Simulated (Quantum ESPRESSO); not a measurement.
## KTaO3 (Pm-3m): zone-centre phonons

Which modes does KTaO3 (Pm-3m) have at the zone centre?

Program: Quantum ESPRESSO 7.5. Level of theory: DFT LDA, scalar-relativistic, plane waves, PseudoDojo norm-conserving pseudopotentials. Results are calculated unless marked as measured.

Report form: the programs' logs are mostly left out.

## Step 1: The starting structure

Symmetry: Pm-3m, No. 221, cubic system. The conventional cell has a = 3.988 Å, b = 3.988 Å, c = 3.988 Å, α = 90.00°, β = 90.00°, γ = 90.00°. Nearest to K lie 12 O at 2.82 Å. Nearest to Ta lie 6 O at 1.99 Å. O has 2 Ta at 1.99 Å and 4 K at 2.82 Å nearest. Farther neighbours and most contacts between anions are not listed.

## Step 2: A first look

Before anything dear is run, a loose run with smearing shows whether this is a metal and how far the cell is from rest.

Input file probe.in:

```
&CONTROL
  calculation = 'scf'
  prefix      = 'x'
  outdir      = './tmp'
  pseudo_dir  = './pseudo'
  tprnfor     = .true.
  tstress     = .true.
  verbosity   = 'high'
/
&SYSTEM
  ibrav       = 1
  celldm(1)   = 7.5367947
  nat         = 5
  ntyp        = 3
  ecutwfc     = 84.0
  occupations = 'smearing'
  smearing    = 'gaussian'
  degauss     = 0.01
/
&ELECTRONS
  conv_thr         = 1.0d-07
  mixing_beta      = 0.7
  electron_maxstep = 100
/
ATOMIC_SPECIES
 K      39.0983  K.upf
 Ta    180.9479  Ta.upf
 O      15.9990  O.upf
ATOMIC_POSITIONS crystal
 K      0.500000000   0.500000000   0.500000000
 Ta     0.000000000   0.000000000   0.000000000
 O      0.500000000   0.000000000   0.000000000
 O      0.000000000   0.500000000   0.000000000
 O      0.000000000   0.000000000   0.500000000
K_POINTS automatic
 4 4 4 0 0 0
```

Launch:

```sh
$ OMP_NUM_THREADS=1 mpirun -n 4 pw.x -nk 4 -in probe.in > probe.out
```

Wall time 7.2 s (4 MPI ranks of Arm Neoverse V1, shared host).

Numbers from this step:

```yaml
volume_per_atom: 12.69 Å³
pressure: -7.604 GPa
gap_on_the_k_mesh: 2.071 eV
```

A gap of 2.1 eV opens on this mesh, so the crystal is taken as an insulator; the start stands at -7.6 GPa.

## Step 3: Relaxation

The relaxation runs at a cutoff a fifth above that of the response, since stress converges more slowly with the basis than frequencies do. Forces and stress are brought to rest with tight thresholds.

Input file relax.in:

```
&CONTROL
  calculation   = 'vc-relax'
  prefix        = 'x'
  outdir        = './tmp'
  pseudo_dir    = './pseudo'
  tprnfor       = .true.
  tstress       = .true.
  forc_conv_thr = 2.0d-05
  etot_conv_thr = 1.0d-07
  nstep         = 40
/
&SYSTEM
  ibrav       = 1
  celldm(1)   = 7.5367947
  nat         = 5
  ntyp        = 3
  ecutwfc     = 101
  occupations = 'fixed'
  nbnd        = 22
/
&ELECTRONS
  conv_thr         = 1.0d-11
  mixing_beta      = 0.7
  electron_maxstep = 100
/
&IONS
/
&CELL
  press_conv_thr = 0.2
/
ATOMIC_SPECIES
 K      39.0983  K.upf
 Ta    180.9479  Ta.upf
 O      15.9990  O.upf
ATOMIC_POSITIONS crystal
 K      0.500000000   0.500000000   0.500000000
 Ta     0.000000000   0.000000000   0.000000000
 O      0.500000000   0.000000000   0.000000000
 O      0.000000000   0.500000000   0.000000000
 O      0.000000000   0.000000000   0.500000000
K_POINTS automatic
 6 6 6 0 0 0
```

Launch:

```sh
$ OMP_NUM_THREADS=1 mpirun -n 4 pw.x -nk 4 -in relax.in > relax.out
```

Elapsed: 96 s, on 4 MPI ranks.

Step by step:

| step | energy less that of the first step (eV) | largest force (eV/Å) | pressure (GPa) | volume (Å³) |
| --- | --- | --- | --- | --- |
| 1 | 0.0000 | 0.0000 | -7.63 | 63.44 |
| 2 | -0.0577 | 0.0000 | 0.34 | 61.00 |
| 3 | -0.0578 | 0.0000 | -0.02 | 61.10 |
| 4 | -0.0578 | 0.0000 | 0.00 | 61.10 |
| 5 | -0.0577 | 0.0000 | 0.00 | 61.10 |

| conventional cell, symmetrised | before | after | change |
| --- | --- | --- | --- |
| a (Å) | 3.988 | 3.939 | -1.2 % |
| b (Å) | 3.988 | 3.939 | -1.2 % |
| c (Å) | 3.988 | 3.939 | -1.2 % |
| volume (Å³/atom) | 12.69 | 12.22 | -3.7 % |

The relaxed structure:

```
K Ta O
1.0
     3.93857    0.00000    0.00000
     0.00000    3.93857    0.00000
     0.00000    0.00000    3.93857
K Ta O
1 1 3
Direct
  0.50000 0.50000 0.50000
  0.00000 0.00000 0.00000
  0.50000 0.00000 0.00000
  0.00000 0.50000 0.00000
  0.00000 0.00000 0.50000
```

The last row of the table of steps is pw.x's closing run on a basis chosen anew for the final cell, so its energy can jump.

This step gave:

- volume per atom: 12.22 Å³
- pressure: -0.001 GPa
- gap on the k-mesh: 2.166 eV

The volume changes by -3.7 % from the cell with which this run began.

## Step 4: Self-consistent run for the response

Perturbation theory inherits every error of the wavefunctions, so the threshold is set near the limit of the arithmetic. With a gap, occupations are fixed, which also allows the response to an electric field.

Input file scf.in:

```
&CONTROL
  calculation = 'scf'
  prefix      = 'x'
  outdir      = './tmp'
  pseudo_dir  = './pseudo'
  tprnfor     = .true.
  tstress     = .true.
/
&SYSTEM
  ibrav       = 1
  celldm(1)   = 7.44281436
  nat         = 5
  ntyp        = 3
  ecutwfc     = 84.0
  occupations = 'fixed'
  nbnd        = 22
/
&ELECTRONS
  conv_thr         = 1.0d-12
  mixing_beta      = 0.7
  electron_maxstep = 100
/
ATOMIC_SPECIES
 K      39.0983  K.upf
 Ta    180.9479  Ta.upf
 O      15.9990  O.upf
ATOMIC_POSITIONS crystal
 K      0.500000000   0.500000000   0.500000000
 Ta     0.000000000   0.000000000   0.000000000
 O      0.500000000   0.000000000   0.000000000
 O      0.000000000   0.500000000   0.000000000
 O      0.000000000   0.000000000   0.500000000
K_POINTS automatic
 6 6 6 0 0 0
```

Launch:

```sh
$ OMP_NUM_THREADS=1 mpirun -n 4 pw.x -nk 4 -in scf.in > scf.out
```

Elapsed: 21 s, on 4 MPI ranks.

Numbers from this step:

* pressure: -0.02900 GPa

The cell stands at -0.029 GPa, close enough for phonons.

## Step 5: Zone-centre response

At q = 0 one unit cell holds all displacements; symmetry groups them into irreducible representations that are solved one by one. The response to a field gives ε∞ and the Born charges, which polar modes need.

Input file ph.in:

```
phonons
&INPUTPH
  prefix = 'x'
  outdir = './tmp'
  fildyn = 'g.dyn'
  tr2_ph = 1.0d-18
  epsil  = .true.
/
0.000000000000 0.000000000000 0.000000000000
```

Launch:

```sh
$ OMP_NUM_THREADS=1 mpirun -n 4 ph.x -nk 4 -in ph.in > ph.out
```

Wall time 11 min (4 MPI ranks).

This step gave:

| Property | Result |
| --- | --- |
| miss of the charge sum rule | 0.02848 e |
| largest acoustic frequency at the zone centre before the sum rule | -1.41 cm⁻¹ |
| highest optical zone-centre mode (no LO-TO term) | 555.5 cm⁻¹ |
| lowest optical zone-centre mode | 91.48 cm⁻¹ |
| mean high-frequency dielectric constant | 5.438 |
| largest Born charge in size (third of the trace) | 8.72 e |

Born charge (rows field, columns displacement), before the sum rule (e), principal values of the symmetric part by kind of site:

| atom | atoms with these values | low | middle | high | mean |
| --- | --- | --- | --- | --- | --- |
| K1 | 1 | 1.15 | 1.15 | 1.15 | 1.15 |
| Ta2 | 1 | 8.72 | 8.72 | 8.72 | 8.72 |
| O3 | 3 | -6.50 | -1.70 | -1.70 | -3.30 |

In full for Ta2:

```
8.72 0.00 0.00
0.00 8.72 0.00
0.00 0.00 8.72
```

High-frequency dielectric tensor:

```
5.44 0.00 0.00
0.00 5.44 0.00
0.00 0.00 5.44
```

The acoustic modes at Γ come out as far as 1.4 cm⁻¹ from zero, where they should vanish, a small numerical error; the Born charges miss their sum rule by 0.028 e, which is fair.

## Step 6: Zone-centre analysis

A rigid shift of the crystal must cost nothing, but grids and finite bases break this; the acoustic sum rule is imposed before the matrix is diagonalised again. With Born charges the intensities follow, and the static dielectric tensor.

Input file dynmat.in:

```
&INPUT
  fildyn = 'g.dyn'
  asr    = 'simple'
  fileig = 'dynmat.eig'
  lperm  = .true.
/
```

Launch:

```sh
$ dynmat.x -in dynmat.in > dynmat.out
```

The job ended after 0.47 s (1 thread).

Numbers from this step:

* lowest optical zone-centre mode: 91.54 cm⁻¹
* mean static dielectric constant: 204.9

Unit eigenvectors of the mass-weighted matrix after the sum rule; no LO-TO term. Modes at Γ, with each element's share of the kinetic energy:

| mode | frequency (cm⁻¹) | symmetry | K % | Ta % | O % |
| --- | --- | --- | --- | --- | --- |
| 1 | 0.0 | acoustic | 15 | 68 | 18 |
| 2 | 0.0 | acoustic | 15 | 68 | 18 |
| 3 | 0.0 | acoustic | 15 | 68 | 18 |
| 4 | 91.5 | T1u | 4 | 27 | 70 |
| 5 | 91.5 | T1u | 4 | 27 | 70 |
| 6 | 91.5 | T1u | 4 | 27 | 70 |
| 7 | 184.4 | T1u | 82 | 6 | 13 |
| 8 | 184.4 | T1u | 82 | 6 | 13 |
| 9 | 184.4 | T1u | 82 | 6 | 13 |
| 10 | 248.9 | T2u | 0 | 0 | 100 |
| 11 | 248.9 | T2u | 0 | 0 | 100 |
| 12 | 248.9 | T2u | 0 | 0 | 100 |
| 13 | 555.4 | T1u | 0 | 0 | 100 |
| 14 | 555.4 | T1u | 0 | 0 | 100 |
| 15 | 555.4 | T1u | 0 | 0 | 100 |

Displacements in mode 5 (91.5 cm⁻¹), the largest set to 1:
```
K1   0.01  0.05 -0.24
Ta2 -0.01 -0.07  0.30
O3   0.03  0.22 -1.00
O4   0.04  0.18 -1.00
O5   0.04  0.22 -0.81
```

Displacements in mode 9 (184.4 cm⁻¹), the largest set to 1:
```
K1  -0.15  0.03  1.00
Ta2  0.02  0.00 -0.12
O3   0.05 -0.01 -0.38
O4   0.06 -0.01 -0.38
O5   0.06 -0.01 -0.31
```

Degenerate modes summed, no LO-TO term. Infrared lines, with heights relative to the strongest:

| position (cm⁻¹) | lines merged | label | IR intensity, relative |
| --- | --- | --- | --- |
| 92 | 3 | T1u | 100 |
| 184 | 3 | T1u | 12 |
| 249 | 3 | T2u | 0.0 |
| 555 | 3 | T1u | 62 |

Static dielectric tensor (ions relaxed, fixed cell):

```
204.9   0.0   0.0
  0.0 204.9   0.0
  0.0   0.0 204.9
```

The rule moves no optical mode by more than 0.1 cm⁻¹.

## Step 7: The LO-TO splitting (1 0 0)

A longitudinal polar mode sets up a macroscopic field that stiffens it; the term hangs on the direction from which q goes to zero.

Input file dynmat.in:

```
&INPUT
  fildyn = 'g.dyn'
  asr    = 'simple'
  fileig = 'dynmat.eig'
  q(1)   = 1.0
  q(2)   = 0.0
  q(3)   = 0.0
/
```

Launch:

```sh
$ dynmat.x -in dynmat.in > dynmat.out
```

The job ended after 0.46 s (1 thread).

This step gave:

| Quantity | Value |
| --- | --- |
| highest mode moved by the LO-TO term | 819.1 cm⁻¹ |

Zone-centre frequencies as printed; negative means imaginary. Modes:

| mode | frequency (cm⁻¹) |
| --- | --- |
| 1 | 0 |
| 2 | 0 |
| 3 | 0 |
| 4 | 91.54 |
| 5 | 91.54 |
| 6 | 175.8 |
| 7 | 184.4 |
| 8 | 184.4 |
| 9 | 248.9 |
| 10 | 248.9 |
| 11 | 248.9 |
| 12 | 399.5 |
| 13 | 555.5 |
| 14 | 555.5 |
| 15 | 819.1 |

The field moves 3 modes; the highest of them now lies at 819 cm⁻¹, where the highest that moved away lay at 556.

## Step 8: Summary of results

```
space group after relaxation                                           : Pm-3m
volume per atom                                                        : 12.2 Å³
gap on the k-mesh                                                      : 2.17 eV
highest optical zone-centre mode (no LO-TO term)                       : 555.5 cm⁻¹
lowest optical zone-centre mode                                        : 91.5 cm⁻¹
highest mode moved by the LO-TO term                                   : 819.1 cm⁻¹
mean high-frequency dielectric constant                                : 5.44
largest Born charge in size (third of the trace)                       : 8.72 e
mean static dielectric constant                                        : 204.9
imaginary optical modes at the zone centre (no q mesh in this session) : none
```

What this shows: At the LDA level the optical modes of KTaO3 (Pm-3m) at the zone centre (no LO-TO term) run from 92 to 555 cm⁻¹. Along the directions run, the highest mode that the macroscopic field moves lies at 819 cm⁻¹. Lattice motion raises the mean dielectric constant from 5.438 to 204.9. Of the 12 optical modes, 9 are infrared active alone and 3 are silent. Left out of this account: PBE with PseudoDojo NC, since it is gradient-corrected and no frozen-mode check or second program bears its response out. What is said of the levels holds for those shown. These are harmonic frequencies at zero temperature: anharmonic shifts and linewidths and thermal expansion are left out. Spin-orbit coupling is left out, which can matter for the heavy elements here.

[Host names and launcher messages were left out of these logs when they were recorded.]

[Logs are printed without paths, hosts, clocks, repeated set-up lines and the standing remarks that a program may print on its own settings, such as how far it seeks lower states.]

[Hosts, paths, dates, database ids (printed as entryN), source tags and the programs' standing remarks are cut or masked in the printed files.]
